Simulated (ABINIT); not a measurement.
# Diamond (Fd-3m, 2 atoms a cell): G0W0 with ABINIT, start to end, part 2 of 3

Wanted: ground state, empty states, screening and self-energy for Diamond (Fd-3m, 2 atoms a cell).

ABINIT 10.8.3; LDA and many-body steps on it, plane waves. Known limits of the many-body steps: not at the basis limit; coarse k mesh.

So far. Step 2 (Ground state): The gap is indirect, with the least direct gap 1.38 eV higher.

**3. Bands along the symmetry lines**

Level of this step: DFT, LDA, plane waves, norm-conserving pseudopotentials (ABINIT).

The cheap functional maps the bands first; the places of the edges decide which points the dearer methods must see.

The input, run.abi:

```
acell 3*1.0 Angstrom
rprim 
  -0.000000000000 1.783370000000 1.783370000000
  1.783370000000 0.000000000000 1.783370000000
  1.783370000000 1.783370000000 0.000000000000
ntypat 1
znucl 6
natom 2
typat 1 1
xred 
  -0.000000000000 0.000000000000 -0.000000000000
  0.250000000000 0.250000000000 0.250000000000
pp_dirpath "pseudos"
pseudos "C.upf"
ecut 37
iscf -2
irdden 1
kptopt 0
nkpt 50
kpt 
  0.00000000 0.00000000 0.00000000
  0.06250000 0.00000000 0.06250000
  0.12500000 0.00000000 0.12500000
  0.18750000 0.00000000 0.18750000
  0.25000000 0.00000000 0.25000000
  0.31250000 0.00000000 0.31250000
  0.37500000 0.00000000 0.37500000
  0.43750000 0.00000000 0.43750000
  0.50000000 0.00000000 0.50000000
  0.51562500 0.03125000 0.51562500
  0.53125000 0.06250000 0.53125000
  0.54687500 0.09375000 0.54687500
  0.56250000 0.12500000 0.56250000
  0.57812500 0.15625000 0.57812500
  0.59375000 0.18750000 0.59375000
  0.60937500 0.21875000 0.60937500
  0.62500000 0.25000000 0.62500000
  0.37500000 0.37500000 0.75000000
  0.32812500 0.32812500 0.65625000
  0.28125000 0.28125000 0.56250000
  0.23437500 0.23437500 0.46875000
  0.18750000 0.18750000 0.37500000
  0.14062500 0.14062500 0.28125000
  0.09375000 0.09375000 0.18750000
  0.04687500 0.04687500 0.09375000
  0.00000000 0.00000000 0.00000000
  0.06250000 0.06250000 0.06250000
  0.12500000 0.12500000 0.12500000
  0.18750000 0.18750000 0.18750000
  0.25000000 0.25000000 0.25000000
  0.31250000 0.31250000 0.31250000
  0.37500000 0.37500000 0.37500000
  0.43750000 0.43750000 0.43750000
  0.50000000 0.50000000 0.50000000
  0.50000000 0.46875000 0.53125000
  0.50000000 0.43750000 0.56250000
  0.50000000 0.40625000 0.59375000
  0.50000000 0.37500000 0.62500000
  0.50000000 0.34375000 0.65625000
  0.50000000 0.31250000 0.68750000
  0.50000000 0.28125000 0.71875000
  0.50000000 0.25000000 0.75000000
  0.50000000 0.21875000 0.71875000
  0.50000000 0.18750000 0.68750000
  0.50000000 0.15625000 0.65625000
  0.50000000 0.12500000 0.62500000
  0.50000000 0.09375000 0.59375000
  0.50000000 0.06250000 0.56250000
  0.50000000 0.03125000 0.53125000
  0.50000000 0.00000000 0.50000000
istwfk *1
nband 11
nbdbuf 2
tolwfr 1e-08
nstep 40
prtwf 0
prtvol 0
indata_prefix "in"
outdata_prefix "out"
tmpdata_prefix "tmp"
```

Launch:

```sh
$ OMP_NUM_THREADS=1 mpirun -n 4 abinit run.abi > log
```

Numbers of over 12 decimals in the logs are rounded to 6 here.

The log of the run:

```text
.Version 10.8.3 of ABINIT. v10.8.2 released Aug 2026.

 Symmetries : space group Fd -3 m (#227); Bravais cF (face-center cubic)
[... echo of the input left out ...]
== DATASET  1 ==================================================================
-   mpi_nproc: 4, omp_nthreads: 1 (-1 if OMP is not activated)

--- !DatasetInfo
iteration_state: {dtset: 1, }
dimensions: {natom: 2, nkpt: 50, mband: 11, nsppol: 1, nspinor: 1, nspden: 1, mpw: 869, }
cutoff_energies: {ecut:  37.0, pawecutdg:  -1.0, }
electrons: {nelect:   8.00000000E+00, charge:   0.00000000E+00, occopt:   1.00000000E+00, tsmear:   1.00000000E-02, }

 Real(R)+Recip(G) space primitive vectors, cartesian coordinates (Bohr,Bohr^-1):
 R(1)=  0.0000000  3.3700809  3.3700809  G(1)= -0.1483644  0.1483644  0.1483644
 R(2)=  3.3700809  0.0000000  3.3700809  G(2)=  0.1483644 -0.1483644  0.1483644
 R(3)=  3.3700809  3.3700809  0.0000000  G(3)=  0.1483644  0.1483644 -0.1483644
 Unit cell volume ucvol=  7.6551017E+01 bohr^3
 Angles (23,13,12)=  6.00000000E+01  6.00000000E+01  6.00000000E+01 degrees

 getcut: wavevector=  0.0000  0.0000  0.0000  ngfft=  30  30  30
         ecut(hartree)=     37.000   => boxcut(ratio)=   2.30135

 getcut : COMMENT -
  Note that boxcut > 2.2 ; recall that boxcut=Gcut(box)/Gcut(sphere) = 2
  is sufficient for exact treatment of convolution.
  Such a large boxcut is a waste : you could raise ecut
  e.g. ecut=   48.989798 Hartrees makes boxcut=2

--- Pseudopotential description ------------------------------------------------
- C Generated using ONCVPSP code by D. R. Hamann
-  6.00000   4.00000  180309                  znucl, zion, pspdat
12 -1012 1 -1 1234                            pspcod,pspxc,lmax,lloc,mmax
     nproj     2     2
  pspatm : epsatm=    4.35103003
         --- l  ekb(1:nproj) -->
             0    6.431505    0.400560
             1   -4.185684   -0.892924
 pspatm: atomic psp has been read  and splines computed

--------------------------------------------------------------------------------

================================================================================
 prteigrs : about to open file out_EIG
 Non-SCF case, kpt    1 (  0.00000  0.00000  0.00000), residuals and eigenvalues=
  1.01E-09  2.01E-09  2.78E-09  1.61E-09  3.91E-09  4.62E-09  7.77E-09  5.68E-09
  2.62E-09  8.21E-05  5.47E-04
 -4.1574E-01  3.6879E-01  3.6879E-01  3.6879E-01  5.7315E-01  5.7315E-01
  5.7315E-01  8.6555E-01  1.0668E+00  1.3609E+00  1.3699E+00
 Non-SCF case, kpt    2 (  0.06250  0.00000  0.06250), residuals and eigenvalues=
  7.07E-10  1.03E-09  7.31E-09  2.43E-09  1.46E-09  7.74E-09  2.12E-09  3.46E-09
[...]
-4.1044E-01  3.4838E-01  3.4838E-01  3.5638E-01  5.6912E-01  5.9797E-01
  5.9797E-01  8.6808E-01  1.0758E+00  1.2349E+00  1.3772E+00
 Non-SCF case, kpt    3 (  0.12500  0.00000  0.12500), residuals and eigenvalues=
  6.87E-09  1.20E-09  6.56E-09  4.02E-09  1.91E-09  4.38E-09  4.97E-09  4.40E-09
[...]
-3.9460E-01  3.0522E-01  3.0522E-01  3.2169E-01  5.5851E-01  6.5418E-01
  6.5418E-01  8.6174E-01  1.1003E+00  1.1337E+00  1.3876E+00
[...]
Non-SCF case, kpt   49 (  0.50000  0.03125  0.53125), residuals and eigenvalues=
[...]
-9.4673E-02 -9.4673E-02  1.3364E-01  1.3364E-01  5.4914E-01  5.4914E-01
  9.7696E-01  9.7696E-01  1.2075E+00  1.2075E+00  1.5512E+00
 Non-SCF case, kpt   50 (  0.50000  0.00000  0.50000), residuals and eigenvalues=
[...]
-9.5552E-02 -9.5552E-02  1.3663E-01  1.3663E-01  5.4369E-01  5.4369E-01
  9.7942E-01  9.7942E-01  1.2106E+00  1.2106E+00  1.5571E+00

--- !ResultsGS
iteration_state: {dtset: 1, }
comment   : Summary of ground state results
lattice_vectors:
- [ -0.0000000,   3.3700809,   3.3700809, ]
- [  3.3700809,   0.0000000,   3.3700809, ]
- [  3.3700809,   3.3700809,   0.0000000, ]
lattice_lengths: [   4.76601,    4.76601,    4.76601, ]
lattice_angles: [ 60.000,  60.000,  60.000, ] # degrees, (23, 13, 12)
lattice_volume:   7.6551017E+01
convergence: {deltae:  0.000E+00, res2:  0.000E+00, residm:  9.912E-09, diffor:  0.000E+00, }
etotal    :  -1.20638261E+01
entropy   :   0.00000000E+00
fermie    :   3.68790911E-01
cartesian_stress_tensor: null
pressure_GPa: null
xred      :
- [  0.0000E+00,   0.0000E+00,   0.0000E+00,  C]
- [  2.5000E-01,   2.5000E-01,   2.5000E-01,  C]
cartesian_forces: null
force_length_stats: {min: null, max: null, mean: null, }

 Integrated electronic density in atomic spheres:
 ------------------------------------------------
 Atom  Sphere_radius  Integrated_density
[...]
================================================================================

 ----iterations are completed or convergence reached----

 Mean square residual over all n,k,spin=   37.366E-10; max=  99.124E-10
 reduced coordinates (array xred) for    2 atoms
[...]
cartesian coordinates (angstrom) at end:
    1      0.000000     0.000000     0.000000
    2      0.891685     0.891685     0.891685
 length scales=  1.889726125908  1.889726125908  1.889726125908 bohr
              =  1.000000000000  1.000000000000  1.000000000000 angstroms
 prteigrs : about to open file out_EIG
 Eigenvalues (hartree) for nkpt=  50  k points:
 kpt#   1, nband= 11, wtk=  1.00000, kpt=  0.0000  0.0000  0.0000 (reduced coord)
[...]
kpt#   2, nband= 11, wtk=  1.00000, kpt=  0.0625  0.0000  0.0625 (reduced coord)
[...]
kpt#   3, nband= 11, wtk=  1.00000, kpt=  0.1250  0.0000  0.1250 (reduced coord)
[...]
kpt#  49, nband= 11, wtk=  1.00000, kpt=  0.5000  0.0313  0.5313 (reduced coord)
  -0.09467   -0.09467    0.13364    0.13364    0.54914    0.54914    0.97696    0.97696
   1.20749    1.20749    1.55122
 kpt#  50, nband= 11, wtk=  1.00000, kpt=  0.5000  0.0000  0.5000 (reduced coord)
  -0.09555   -0.09555    0.13663    0.13663    0.54369    0.54369    0.97942    0.97942
   1.21064    1.21064    1.55712

== END DATASET(S) ==============================================================
================================================================================

 -outvars: echo values of variables after computation  --------
            nband          11
             nkpt          50
          spgroup         227
 [... the other variables as echoed above ...]

 Calculation completed.
```

Wall time 2.4 s (4 MPI ranks of Intel Xeon Platinum 8488C (Sapphire Rapids), shared host); peak memory 0.07 GiB; 8.9 s of CPU time.

This step gave:

- gap: 4.142 eV
- k of the valence top: 0, 0, 0
- k of the conduction bottom: 0.375, 0, 0.375
- least direct gap: 5.561 eV

The gap is 4.142 eV, −0.036 eV from the run before at this level.

The electronic bands at the labelled points (eV, zero at the top of the highest filled band; v1 is the highest filled band, c1 the lowest empty one):

| point | v4 | v3 | v2 | v1 | c1 | c2 | c3 | c4 |
| --- | --- | --- | --- | --- | --- | --- | --- | --- |
| Γ | -21.35 | 0.00 | 0.00 | 0.00 | 5.56 | 5.56 | 5.56 | 13.52 |
| halfway | -19.07 | -4.41 | -4.13 | -4.13 | 4.44 | 10.24 | 11.51 | 11.51 |
| X | -12.64 | -12.64 | -6.32 | -6.32 | 4.76 | 4.76 | 16.62 | 16.62 |
| halfway | -12.54 | -12.38 | -7.60 | -6.08 | 4.99 | 6.65 | 15.95 | 16.29 |
| U | -12.79 | -11.61 | -9.38 | -5.38 | 5.67 | 10.70 | 14.24 | 15.52 |
| jump to K | -12.79 | -11.61 | -9.38 | -5.38 | 5.67 | 10.70 | 14.24 | 15.52 |
| halfway | -18.79 | -6.44 | -5.57 | -1.75 | 8.11 | 8.65 | 10.02 | 13.63 |
| Γ | -21.35 | 0.00 | 0.00 | 0.00 | 5.56 | 5.56 | 5.56 | 13.52 |
| halfway | -19.63 | -6.55 | -1.75 | -1.75 | 7.75 | 7.75 | 8.22 | 14.56 |
| L | -15.51 | -13.39 | -2.81 | -2.81 | 8.43 | 8.43 | 9.04 | 15.40 |
| halfway | -14.50 | -12.36 | -6.28 | -4.71 | 8.22 | 9.49 | 13.04 | 14.72 |
| W | -11.80 | -11.80 | -8.38 | -8.38 | 10.50 | 10.50 | 12.35 | 12.35 |
| halfway | -12.28 | -12.28 | -7.34 | -7.34 | 6.85 | 6.85 | 15.43 | 15.43 |
| X | -12.64 | -12.64 | -6.32 | -6.32 | 4.76 | 4.76 | 16.62 | 16.62 |

The electronic bands as a text plot (rows in eV, shown from -8.0 to 10.1 only):

```
    9.8 |    +           +    +++                     ++ + +
    9.0 |                       +              +++++++  +   +
    8.3 |       ++            +++++         ++++++++++++
    7.5 |  ++           +   ++     ++      ++
    6.7 |         +    +   +     ++      ++                  +
    6.0 | +               +        +++  +                     +
    5.2 |++++      ++ ++++            ++                       ++
    4.5 |    ++++++++++
    3.7 |
    3.0 |
    2.2 |
    1.4 |
    0.7 |
   -0.1 |**                        ******
   -0.8 | *                      **  *  ***
   -1.6 |  **                   *          **
   -2.3 |    *                **   **    **  ***
   -3.1 |    *                                  *****
   -3.8 |     **            **   **                 **
   -4.6 |     **           *     **        *          *
   -5.4 |       **       **     *                    * *
   -6.1 |       *********       *                     *         *
   -6.9 |             *       **            *           *     **
   -7.6 |              *                               * *   *
         Γ           X  U|K            Γ         L        W     X
```

**4. Empty states on the mesh, 6×6×6 mesh, 41 bands**

The sums over transitions need many empty states on a uniform mesh; this step solves for them.

The input, run.abi:

```
acell 3*1.0 Angstrom
rprim 
  -0.000000000000 1.783370000000 1.783370000000
  1.783370000000 0.000000000000 1.783370000000
  1.783370000000 1.783370000000 0.000000000000
ntypat 1
znucl 6
natom 2
typat 1 1
xred 
  -0.000000000000 0.000000000000 -0.000000000000
  0.250000000000 0.250000000000 0.250000000000
pp_dirpath "pseudos"
pseudos "C.upf"
ecut 37
ngkpt 6 6 6
nshiftk 1
shiftk 0 0 0
kptopt 1
chksymbreak 0
irdden 1
istwfk *1
nband 41
prtvol 0
optdriver 6
gwr_task "HDIAGO"
paral_kgb 0
occopt 1
indata_prefix "in"
outdata_prefix "out"
tmpdata_prefix "tmp"
```

The log of the run:

```text
[banner, memory and clock lines left out]
.Version 10.8.3 of ABINIT. v10.8.2 released Aug 2026.

 Symmetries : space group Fd -3 m (#227); Bravais cF (face-center cubic)
[... echo of the input left out ...]
== DATASET  1 ==================================================================
-   mpi_nproc: 4, omp_nthreads: 1 (-1 if OMP is not activated)

--- !DatasetInfo
iteration_state: {dtset: 1, }
dimensions: {natom: 2, nkpt: 16, mband: 41, nsppol: 1, nspinor: 1, nspden: 1, mpw: 869, }
cutoff_energies: {ecut:  37.0, pawecutdg:  -1.0, }
electrons: {nelect:   8.00000000E+00, charge:   0.00000000E+00, occopt:   1.00000000E+00, tsmear:   1.00000000E-02, }

.Using double precision arithmetic; gwpc =  8

- Reading GS density from: in_DEN

--- Pseudopotential description ------------------------------------------------
- C Generated using ONCVPSP code by D. R. Hamann
-  6.00000   4.00000  180309                  znucl, zion, pspdat
12 -1012 1 -1 1234                            pspcod,pspxc,lmax,lloc,mmax
     nproj     2     2
  pspatm : epsatm=    4.35103003
         --- l  ekb(1:nproj) -->
             0    6.431505    0.400560
             1   -4.185684   -0.892924
 pspatm: atomic psp has been read  and splines computed

   6.96164805E+01                                ecore*ucvol(ha*bohr**3)

 Total charge density [el/Bohr^3]
)     Maximum=    2.9783E-01  at reduced coord.    0.2000    0.2000    0.4333
)     Minimum=    1.3873E-02  at reduced coord.    0.5000    0.5000    0.5000
   Integrated=    8.0000E+00

 === KS gaps after direct diagonalization ===
 Indirect band gap semiconductor
 Fundamental gap:     4.162 (eV)
   VBM:    10.035 (eV) at k: [ 0.0000E+00,  0.0000E+00,  0.0000E+00]
   CBM:    14.197 (eV) at k: [ 3.3333E-01,  3.3333E-01,  0.0000E+00]
 Direct gap:         5.561 (eV) at k: [ 0.0000E+00,  0.0000E+00,  0.0000E+00]

== END DATASET(S) ==============================================================

 -outvars: echo values of variables after computation  --------
           etotal      0.0000000000E+00
            nband          41
             nkpt          16
          spgroup         227
 [... the other variables as echoed above ...]

 Calculation completed.
```

Elapsed: 3.1 s, on 4 MPI ranks; peak memory 0.39 GiB; 12 s of CPU time.

Numbers from this step:

```yaml
gap: 4.162 eV
k_of_the_valence_top: 0, 0, 0
k_of_the_conduction_bottom: 0.3333, 0.3333, 0
least_direct_gap: 5.561 eV
k_points_computed: 16
lowest_point_of_the_top_converged_band_above_the_valence_top: 87.6755 eV
```

On this mesh the gap is 4.162 eV.

**5. Screening, 6×6×6 mesh, 33 bands, screening to 130.6 eV**

The RPA dielectric matrix is built and inverted for each q.

This step: RPA screening on LDA, plane waves, norm-conserving pseudopotentials.

run.abi: that of step 4 with these lines changed.

```diff
@@ -20,10 +20,11 @@
 chksymbreak 0
-irdden 1
 istwfk *1
-nband 41
-prtvol 0
-optdriver 6
-gwr_task "HDIAGO"
-paral_kgb 0
 occopt 1
+irdwfk 1
+optdriver 3
+nband 33
+ecuteps 4.8
+inclvkb 2
+awtr 1
+symchi 1
 indata_prefix "in"
```

The log of the run:

```text
.Version 10.8.3 of ABINIT. v10.8.2 released Aug 2026.

 Symmetries : space group Fd -3 m (#227); Bravais cF (face-center cubic)
[... echo of the input left out ...]
== DATASET  1 ==================================================================
-   mpi_nproc: 4, omp_nthreads: 1 (-1 if OMP is not activated)

--- !DatasetInfo
iteration_state: {dtset: 1, }
dimensions: {natom: 2, nkpt: 16, mband: 33, nsppol: 1, nspinor: 1, nspden: 1, mpw: 869, }
cutoff_energies: {ecut:  37.0, pawecutdg:  -1.0, }
electrons: {nelect:   8.00000000E+00, charge:   0.00000000E+00, occopt:   1.00000000E+00, tsmear:   1.00000000E-02, }

 SCREENING: Calculation of the susceptibility and dielectric matrices

 Based on a program developped by R.W. Godby, V. Olevano, G. Onida, and L. Reining.
 Incorporated in ABINIT by V. Olevano, G.-M. Rignanese, and M. Torrent.
.Using double precision arithmetic ; gwpc =  8

[... cell and pseudopotentials left out ...]
--------------------------------------------------------------------------------

 ==== K-mesh for the wavefunctions ====
 Number of points in the irreducible wedge :    16
[... list of points left out ...]
 Together with 48 symmetry operations and time-reversal symmetry
 yields   216 points in the full Brillouin Zone.

 ==== Q-mesh for the screening function ====
 Number of points in the irreducible wedge :    16
[... list of points left out ...]
 Together with 48 symmetry operations and time-reversal symmetry
 yields   216 points in the full Brillouin Zone.

 setmesh: FFT mesh size selected  =    20x   20x   20
          total number of points  =         8000

 vcoul_init : cutoff-mode = AUXILIARY_FUNCTION
 q-points for optical limit:   1
     1)      0.000010    0.000020    0.000030

- screening: taking advantage of time-reversal symmetry
- Maximum band index for partially occupied states nbvw = 4
- Remaining bands to be divided among processors   nbcw = 29
- Number of bands treated by each node ~7

 Number of electrons calculated from density =    8.0000; Expected =    8.0000
 average of density, n =  0.104505
 r_s =    1.3170
 omega_plasma =   31.1835 [eV]

 calculating chi0 at frequencies [eV] :
  1    0.000000E+00    0.000000E+00
  2    0.000000E+00    3.118352E+01

--------------------------------------------------------------------------------
  q-point number  1        q = ( 0.000000, 0.000000, 0.000000) [r.l.u.]
--------------------------------------------------------------------------------
[... chi0 elements left out ...]
 For q-point:  0.000010 0.000020 0.000030
  dielectric constant =   5.8468
  dielectric constant without local fields =   6.2233

  Average fulfillment of the sum rule on Im[epsilon] for q-point    1 :     72.03  [%]
[... wings left out ...]
  q-point number  2        q = ( 0.166667, 0.000000, 0.000000) [r.l.u.]
--------------------------------------------------------------------------------
[... chi0 elements left out ...]
  Average fulfillment of the sum rule on Im[epsilon] for q-point    2 :     92.18  [%]

 [... 14 further q-points ...]
```

The job ended after 4.1 s (4 MPI ranks; peak memory 0.39 GiB; 16 s of CPU time).

This step gave:

| Quantity | Value |
| --- | --- |
| ε∞ with local fields, on this mesh, along the program's q direction | 5.847 |
| the same without local fields | 6.223 |
| plasma frequency | 31.18 eV |
| plane waves in the screening matrix | 51 |

Local fields lower ε∞ by 6 %. On a Γ-centred mesh this coarse the value itself is usually too large, while a short band sum pulls it down.

[end of part 2 of 3]

[Paths, hosts, dates, memory and timing lines, banners, echoed tables and standing remarks are left out of the program output.]

[Logs are printed without paths, hosts, clocks, repeated set-up lines and the standing remarks that a program may print on its own settings, such as how far it seeks lower states.]

[Runs of the session that timed out or met a known fault of the program may be left out.]

[Hosts, paths, dates, database ids (printed as entryN), source tags and the programs' standing remarks are cut or masked in the printed files.]

[G0W0 gaps are taken among the corrected bands and points alone; a level outside them can change the order at an edge.]

[Where the unnamed code stands beside ABINIT at settings called matched, ABINIT's density can come from a denser mesh and the files from another edition; pairs whose starting gaps differed by over 0.03 eV were left out, so agreement reads better than it is.]
